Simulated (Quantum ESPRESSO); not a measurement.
# Bands by layer and vacuum level of monolayer T-TiTe2, part 4 of 7

How far below the vacuum do the levels of monolayer T-TiTe2 lie, and where along the normal do they sit? Spin–orbit coupling is left out of the bands unless a step names it.

What experiments report for this system:
- Band energy, conduction band minimum at M against Fermi level: -0.08 eV (ARPES, 21.2 eV photons; MBE-grown single layer, measured above the CDW transition; Relative to Fermi level, so depends on doping and substrate charge transfer; telluride end of the alloy series). “Controlling the Charge Density Wave Transition in Single-Layer TiTe2xSe2(1–x) Alloys by Band Gap Engineering”, 2023, pmc:10786161.

Quantum ESPRESSO 7.5; DFT, PBEsol, plane waves, ultrasoft GBRV pseudopotentials, scalar-relativistic.

So far. Step 2 (The crystal that the slab is cut from: self-consistent …): The run ends at a pressure of -2.23 GPa, with forces up to 0.10 eV/Å. Step 4 (Projected DOS and spectra): At the Fermi level the DOS is 1.29 states/eV a cell, and on the broadened curves Ti 3d holds 69 % of the total there.

## (5) Relaxing the atoms

System of this step: TiTe2. The cell holds 3 atoms: 2 Te and 1 Ti. Its edges and angles: a = 3.777 Å, b = 3.777 Å, c = 18.415 Å, α = 90.0°, β = 90.0°, γ = 120.0°. It derives from TiTe2. How the cell was made: sheets cut from a layered crystal; 1 sheet. Regions: L1, 1 atom (1 Te); L2, 1 atom (1 Ti); L3, 1 atom (1 Te). Vacuum lies along c.

The cut or typed positions aren't at rest, and spectra shift with geometry, so the relaxation comes first. A dispersion term is on.

Input file relax.in:

```
&control
  calculation = 'relax'
  prefix = 'pes'
  outdir = './tmp'
  pseudo_dir = './pp'
  tprnfor = .true.
  nstep = 45
  forc_conv_thr = 0.00117
/
&system
  ibrav = 0
  nat = 3
  ntyp = 2
  ecutwfc = 40.0
  ecutrho = 200.0
  occupations = 'smearing'
  nbnd = 20
  smearing = 'fd'
  degauss = 0.00147
  vdw_corr = 'dft-d3'
  dftd3_version = 4
/
&electrons
  conv_thr = 1.8e-08
  mixing_beta = 0.3
  electron_maxstep = 120
  mixing_mode = 'local-TF'
/
&ions
/
ATOMIC_SPECIES
Te 127.6000 te_pbesol_v1.uspp.F.UPF
Ti 47.8670 ti_pbesol_v1.4.uspp.F.UPF
CELL_PARAMETERS angstrom
 3.777000000 0.000000000 0.000000000
 -1.888500000 3.270977950 0.000000000
 0.000000000 0.000000000 18.415348800
ATOMIC_POSITIONS crystal
Te 0.666666667 0.333333333 0.592731037
Ti 0.000000000 0.000000000 0.500000000
Te 0.333333333 0.666666667 0.407268963
K_POINTS automatic
6 6 1 0 0 0
```

On the command line:

```
OMP_NUM_THREADS=1 mpirun -n 4 pw.x -nk 4 -in relax.in > relax.out
```

Output:

```text
[banner, memory and clock lines left out]
Program PWSCF v.7.5 starts

          URL

     Message from routine setup:
     using ibrav=0 with symmetry is DISCOURAGED, use correct ibrav instead

     G-vector sticks info

     bravais-lattice index     =            0
     lattice parameter (alat)  =       7.1375  a.u.
     unit-cell volume          =    1535.3279 (a.u.)^3
     number of atoms/cell      =            3
     number of atomic types    =            2
     number of electrons       =        24.00
     number of Kohn-Sham states=           20
     kinetic-energy cutoff     =      40.0000  Ry
     charge density cutoff     =     200.0000  Ry
     scf convergence threshold =      1.8E-08
     mixing beta               =       0.3000
     number of iterations used =            8  local-TF  mixing
     energy convergence thresh.=      1.0E-04
     force convergence thresh. =      1.2E-03
     Exchange-correlation= SLA  PW   PSX  PSC
                           (   1   4  10   8   0   0   0)
     nstep                     =           45

     celldm(1)=   7.137496  celldm(2)=   0.000000  celldm(3)=   0.000000
     celldm(4)=   0.000000  celldm(5)=   0.000000  celldm(6)=   0.000000

     crystal axes: (cart. coord. in units of alat)
               a(1) = (   1.000000   0.000000   0.000000 )
               a(2) = (  -0.500000   0.866025   0.000000 )
               a(3) = (   0.000000   0.000000   4.875655 )

     reciprocal axes: (cart. coord. in units 2 pi/alat)
               b(1) = (  1.000000  0.577350 -0.000000 )
               b(2) = (  0.000000  1.154701  0.000000 )
               b(3) = (  0.000000 -0.000000  0.205101 )

     PseudoPot. # 1 for Te read from file:
     ./pp/te_pbesol_v1.uspp.F.UPF
     Pseudo is Ultrasoft + core correction, Zval =  6.0
     Generated by new atomic code, or converted to UPF format
     Using radial grid of  891 points,  5 beta functions with:
                l(1) =   0
                l(2) =   0
                l(3) =   1
                l(4) =   1
                l(5) =   2
     Q(r) pseudized with  6 coefficients,  rinner =    1.800   1.800   1.800
                                                       1.800   1.800

     PseudoPot. # 2 for Ti read from file:
     ./pp/ti_pbesol_v1.4.uspp.F.UPF
     Pseudo is Ultrasoft + core correction, Zval = 12.0
     Generated by new atomic code, or converted to UPF format
     Using radial grid of  851 points,  6 beta functions with:
                l(1) =   0
                l(2) =   0
                l(3) =   1
                l(4) =   1
                l(5) =   2
                l(6) =   2
     Q(r) pseudized with  6 coefficients,  rinner =    1.000   1.000   1.000
                                                       1.000   1.000

     atomic species   valence    mass     pseudopotential
     Te                6.00   127.60000     Te( 1.00)
     Ti               12.00    47.86700     Ti( 1.00)

     12 Sym. Ops., with inversion, found

   Cartesian axes

     site n.     atom                  positions (alat units)
         1        Te     tau(   1) = (   0.5000000   0.2886751   2.8899520  )
         2        Ti     tau(   2) = (   0.0000000   0.0000000   2.4378275  )
         3        Te     tau(   3) = (  -0.0000000   0.5773503   1.9857029  )

     DFT-D3 Dispersion Correction (3-body terms):
       Reference C6 values for interpolation:

         atom   Coordination number   C6
         Ti         0.000          2723.84
         Ti         1.830           604.00
         Ti         3.868           643.18
         Te         0.000           851.07
         Te         0.981           850.20
         Te         1.964           837.16

       Values used:

         atom   Coordination number  R0_AB[au]  C6      C8
         Te         3.666            3.676    837.16  84978.06
         Ti         6.328            3.557    643.18  76289.64
         Te         3.666            3.676    837.16  84978.06

         Molecular C6 ( Ry / a.u.^6 ) =      6908.82

     number of k points=     7  Fermi-Dirac smearing, width (Ry)=  0.0015
                       cart. coord. in units 2pi/alat
        k(    1) = (   0.0000000   0.0000000   0.0000000), wk =   0.0555556
        k(    2) = (   0.0000000   0.1924501   0.0000000), wk =   0.3333333
        k(    3) = (   0.0000000   0.3849002   0.0000000), wk =   0.3333333
        k(    4) = (   0.0000000  -0.5773503   0.0000000), wk =   0.1666667
        k(    5) = (   0.1666667   0.2886751   0.0000000), wk =   0.3333333
        k(    6) = (   0.1666667   0.4811252   0.0000000), wk =   0.6666667
        k(    7) = (   0.3333333   0.5773503   0.0000000), wk =   0.1111111

     Dense  grid:    73207 G-vectors     FFT dimensions: (  36,  36, 160)

     Smooth grid:    52455 G-vectors     FFT dimensions: (  30,  30, 144)

     Initial potential from superposition of free atoms

     starting charge      22.9996, renormalised to      24.0000

     negative rho (up, down):  3.555E-03 0.000E+00
     Starting wfcs are   18 randomized atomic wfcs +    2 random wfcs

     per-process dynamical memory:    59.7 Mb

     Self-consistent Calculation

     iteration #  1     ecut=    40.00 Ry     beta= 0.30
     Davidson diagonalization with overlap
     ethr =  1.00E-02,  avg # of iterations =  5.1

     negative rho (up, down):  2.008E-03 0.000E+00

     total energy              =    -172.27123844 Ry
     estimated scf accuracy    <       0.85950958 Ry

     iteration #  2     ecut=    40.00 Ry     beta= 0.30
     Davidson diagonalization with overlap
     ethr =  3.58E-03,  avg # of iterations =  1.0

     negative rho (up, down):  1.353E-03 0.000E+00

     total energy              =    -172.24644383 Ry
     estimated scf accuracy    <       0.30998608 Ry

     iteration #  3     ecut=    40.00 Ry     beta= 0.30
     Davidson diagonalization with overlap
     ethr =  1.29E-03,  avg # of iterations =  1.7

     negative rho (up, down):  1.062E-03 0.000E+00

     total energy              =    -172.20720045 Ry
     estimated scf accuracy    <       0.12975801 Ry

     iteration #  4     ecut=    40.00 Ry     beta= 0.30
     Davidson diagonalization with overlap
     ethr =  5.41E-04,  avg # of iterations =  3.4

     negative rho (up, down):  1.186E-03 0.000E+00

     total energy              =    -172.22392775 Ry
     estimated scf accuracy    <       0.01178883 Ry

     iteration #  5     ecut=    40.00 Ry     beta= 0.30
     Davidson diagonalization with overlap
     ethr =  4.91E-05,  avg # of iterations =  8.1

     negative rho (up, down):  1.213E-03 0.000E+00

[...]
per-process dynamical memory:    89.1 Mb

     Self-consistent Calculation

[...]
total energy              =    -172.22289649 Ry
[...]
End of self-consistent calculation

[...]
k = 0.0000-0.5774 0.0000 (  6572 PWs)   bands (ev):

[...]
k = 0.1667 0.4811 0.0000 (  6571 PWs)   bands (ev):

[...]
k = 0.3333 0.5774 0.0000 (  6591 PWs)   bands (ev):

[...]
2.0037   4.7134   5.8611   5.8611

     the Fermi energy is    -0.5497 ev

!    total energy              =    -172.22289649 Ry
[...]
smearing contrib. (-TS)   =      -0.00018058 Ry
     internal energy E=F+TS    =    -172.22271591 Ry

     The total energy is F=E-TS. E is the sum of the following terms:
     one-electron contribution =    -594.95298155 Ry
     hartree contribution      =     297.96247918 Ry
     xc contribution           =     -46.57960813 Ry
     ewald contribution        =     171.41191852 Ry
     DFT-D3 Dispersion         =      -0.06452393 Ry

     convergence has been achieved in   8 iterations

[...]
Forces acting on atoms (cartesian axes, Ry/au):

     atom    1 type  1   force =     0.00000000    0.00000000   -0.00271425
     atom    2 type  2   force =    -0.00000000    0.00000000    0.00000000
     atom    3 type  1   force =     0.00000000    0.00000000    0.00271425

     Total force =     0.003839     Total SCF correction =     0.000008
     Energy error            =      1.1E-04 Ry
     Gradient error          =      2.7E-03 Ry/Bohr

     number of scf cycles    =   4
     number of bfgs steps    =   3

     energy             old  =    -172.2227842174 Ry
     energy             new  =    -172.2228964918 Ry

     CASE: energy            _new < energy            _old

     new trust radius        =       0.0148408594 bohr
     new conv_thr            =       0.0000000002 Ry

ATOMIC_POSITIONS (crystal)
Te               0.6666666670        0.3333333330        0.5913879097
Ti              -0.0000000000        0.0000000000        0.5000000000
Te               0.3333333330        0.6666666670        0.4086120903

     XML data file
     NEW-OLD atomic charge density approx. for the potential

[...]
per-process dynamical memory:    89.1 Mb

     Self-consistent Calculation

     iteration #  1     ecut=    40.00 Ry     beta= 0.30
     Davidson diagonalization with overlap
     ethr =  1.00E-06,  avg # of iterations =  3.9

[...]
total energy              =    -172.22293354 Ry
     estimated scf accuracy    <       0.00004570 Ry

     iteration #  2     ecut=    40.00 Ry     beta= 0.30
     Davidson diagonalization with overlap
     ethr =  1.90E-07,  avg # of iterations =  1.9

     negative rho (up, down):  3.436E-03 0.000E+00

     total energy              =    -172.22293574 Ry
     estimated scf accuracy    <       0.00000766 Ry

     iteration #  3     ecut=    40.00 Ry     beta= 0.30
     Davidson diagonalization with overlap
     ethr =  3.19E-08,  avg # of iterations =  1.9

     negative rho (up, down):  3.440E-03 0.000E+00

     total energy              =    -172.22293615 Ry
     estimated scf accuracy    <       0.00000117 Ry

     iteration #  4     ecut=    40.00 Ry     beta= 0.30
     Davidson diagonalization with overlap
     ethr =  4.89E-09,  avg # of iterations =  2.0

     negative rho (up, down):  3.440E-03 0.000E+00

     total energy              =    -172.22293628 Ry
     estimated scf accuracy    <       0.00000006 Ry

     iteration #  5     ecut=    40.00 Ry     beta= 0.30
     Davidson diagonalization with overlap
     ethr =  2.69E-10,  avg # of iterations =  3.6

     negative rho (up, down):  3.438E-03 0.000E+00

     total energy              =    -172.22293630 Ry
     estimated scf accuracy    <       0.00000001 Ry

     iteration #  6     ecut=    40.00 Ry     beta= 0.30
     Davidson diagonalization with overlap
     ethr =  6.18E-11,  avg # of iterations =  1.7

     negative rho (up, down):  3.437E-03 0.000E+00

     total energy              =    -172.22293630 Ry
     estimated scf accuracy    <          3.2E-09 Ry

     iteration #  7     ecut=    40.00 Ry     beta= 0.30
     Davidson diagonalization with overlap
     ethr =  1.34E-11,  avg # of iterations =  2.0

     negative rho (up, down):  3.437E-03 0.000E+00

     total energy              =    -172.22293630 Ry
     estimated scf accuracy    <          4.1E-10 Ry

     iteration #  8     ecut=    40.00 Ry     beta= 0.30
     Davidson diagonalization with overlap
     ethr =  1.72E-12,  avg # of iterations =  2.0

     negative rho (up, down):  3.434E-03 0.000E+00

     End of self-consistent calculation

          k = 0.0000 0.0000 0.0000 (  6509 PWs)   bands (ev):

[...]
3.0095   3.5381   4.0599   4.5029

          k = 0.0000 0.1925 0.0000 (  6549 PWs)   bands (ev):

[...]
2.7084   3.9660   4.4387   4.9839

          k = 0.0000 0.3849 0.0000 (  6558 PWs)   bands (ev):

[...]
2.6348   4.3267   5.0822   5.3982

          k = 0.0000-0.5774 0.0000 (  6572 PWs)   bands (ev):

   -57.7483 -34.1357 -34.1024 -34.0821 -10.9002 -10.8661  -5.3006  -4.4164
    -2.7339  -2.3011  -2.1720  -1.2171  -0.5596   0.6764   0.9693   2.6070
     2.6734   4.1471   4.4389   5.2624

          k = 0.1667 0.2887 0.0000 (  6529 PWs)   bands (ev):

   -57.7495 -34.1174 -34.1008 -34.0857 -11.7020 -11.1120  -3.8219  -3.7385
    -3.1124  -2.2456  -1.9443  -1.2959   0.0688   0.6878   0.9760   1.7529
     2.3468   4.7064   5.0307   5.6820

          k = 0.1667 0.4811 0.0000 (  6571 PWs)   bands (ev):

   -57.7483 -34.1300 -34.1081 -34.0822 -10.9949 -10.7978  -4.7902  -4.2106
    -2.9576  -2.6493  -2.4773  -2.0148   0.1715   0.7200   0.8784   1.7825
     2.6192   4.6375   5.4391   6.0338

          k = 0.3333 0.5774 0.0000 (  6591 PWs)   bands (ev):

   -57.7479 -34.1224 -34.1224 -34.0810 -10.7023 -10.7023  -4.3600  -4.1435
    -4.1435  -3.1108  -2.3482  -2.3482   0.4660   0.7671   0.7671   2.0123
     2.0123   4.7347   5.8811   5.8811

     the Fermi energy is    -0.5472 ev

!    total energy              =    -172.22293630 Ry
     estimated scf accuracy    <          9.1E-11 Ry
     smearing contrib. (-TS)   =      -0.00018184 Ry
     internal energy E=F+TS    =    -172.22275446 Ry

     The total energy is F=E-TS. E is the sum of the following terms:
     one-electron contribution =    -596.18995432 Ry
     hartree contribution      =     298.58016439 Ry
     xc contribution           =     -46.58751192 Ry
     ewald contribution        =     172.03915377 Ry
     DFT-D3 Dispersion         =      -0.06460637 Ry

     convergence has been achieved in   8 iterations

     negative rho (up, down):  3.434E-03 0.000E+00

     Forces acting on atoms (cartesian axes, Ry/au):

     atom    1 type  1   force =     0.00000000   -0.00000000    0.00003533
     atom    2 type  2   force =     0.00000000   -0.00000000    0.00000000
     atom    3 type  1   force =     0.00000000    0.00000000   -0.00003533

     Total force =     0.000050     Total SCF correction =     0.000001
     Energy error            =      4.0E-05 Ry
     Gradient error          =      3.5E-05 Ry/Bohr

     bfgs converged in   5 scf cycles and   4 bfgs steps
     (criteria: energy <  1.0E-04 Ry, force <  1.2E-03 Ry/Bohr)

     End of BFGS Geometry Optimization

     Final energy             =    -172.2229362997 Ry

     File ./tmp/pes.bfgs deleted, as requested
Begin final coordinates

ATOMIC_POSITIONS (crystal)
Te               0.6666666670        0.3333333330        0.5913879097
Ti              -0.0000000000        0.0000000000        0.5000000000
Te               0.3333333330        0.6666666670        0.4086120903
End final coordinates

     XML data file, charge density, pseudopotentials, collected wavefunctions

                                        0.00s GPU  (     341 calls)
```

Run time: 18 s. Hardware: 4 MPI ranks of AMD EPYC 9R45, shared host; 70 s of CPU time.

The steps of the relaxation:

| step | energy less that of the first step (eV) | largest force (eV/Å) |
| --- | --- | --- |
| 1 | 0.0000 | 0.2187 |
| 2 | -0.0018 | 0.1795 |
| 3 | -0.0034 | 0.1358 |
| 4 | -0.0049 | 0.0698 |
| 5 | -0.0054 | 0.0009 |

The atoms that moved most (Å):

| atom | dx | dy | dz | length |
| --- | --- | --- | --- | --- |
| Te3 | 0.000 | 0.000 | 0.025 | 0.025 |
| Te1 | 0.000 | 0.000 | -0.025 | 0.025 |

The relaxed structure:

```
CELL_PARAMETERS angstrom
3.77700 0.00000 0.00000
-1.88850 3.27098 0.00000
0.00000 0.00000 18.41535
ATOMIC_POSITIONS crystal
Te 0.66667 0.33333 0.59139
Ti 0.00000 0.00000 0.50000
Te 0.33333 0.66667 0.40861
```

Numbers from this step:

* free energy: -2343.2124 eV
* Fermi energy: -0.5472 eV

The relaxation ends 1.8 meV an atom lower, with a largest force of 9.1e-4 eV/Å.

[end of part 4 of 7]

[Logs are printed without paths, hosts, clocks, repeated set-up lines and the standing remarks that a program may print on its own settings, such as how far it seeks lower states.]

[Hosts, paths, dates, database ids (printed as entryN), source tags and the programs' standing remarks are cut or masked in the printed files.]

[Maps of the electrostatic potential energy from the unnamed code leave out the sawtooth potential of an applied field or a dipole correction, so their vacuum need not be flat; work functions include it.]
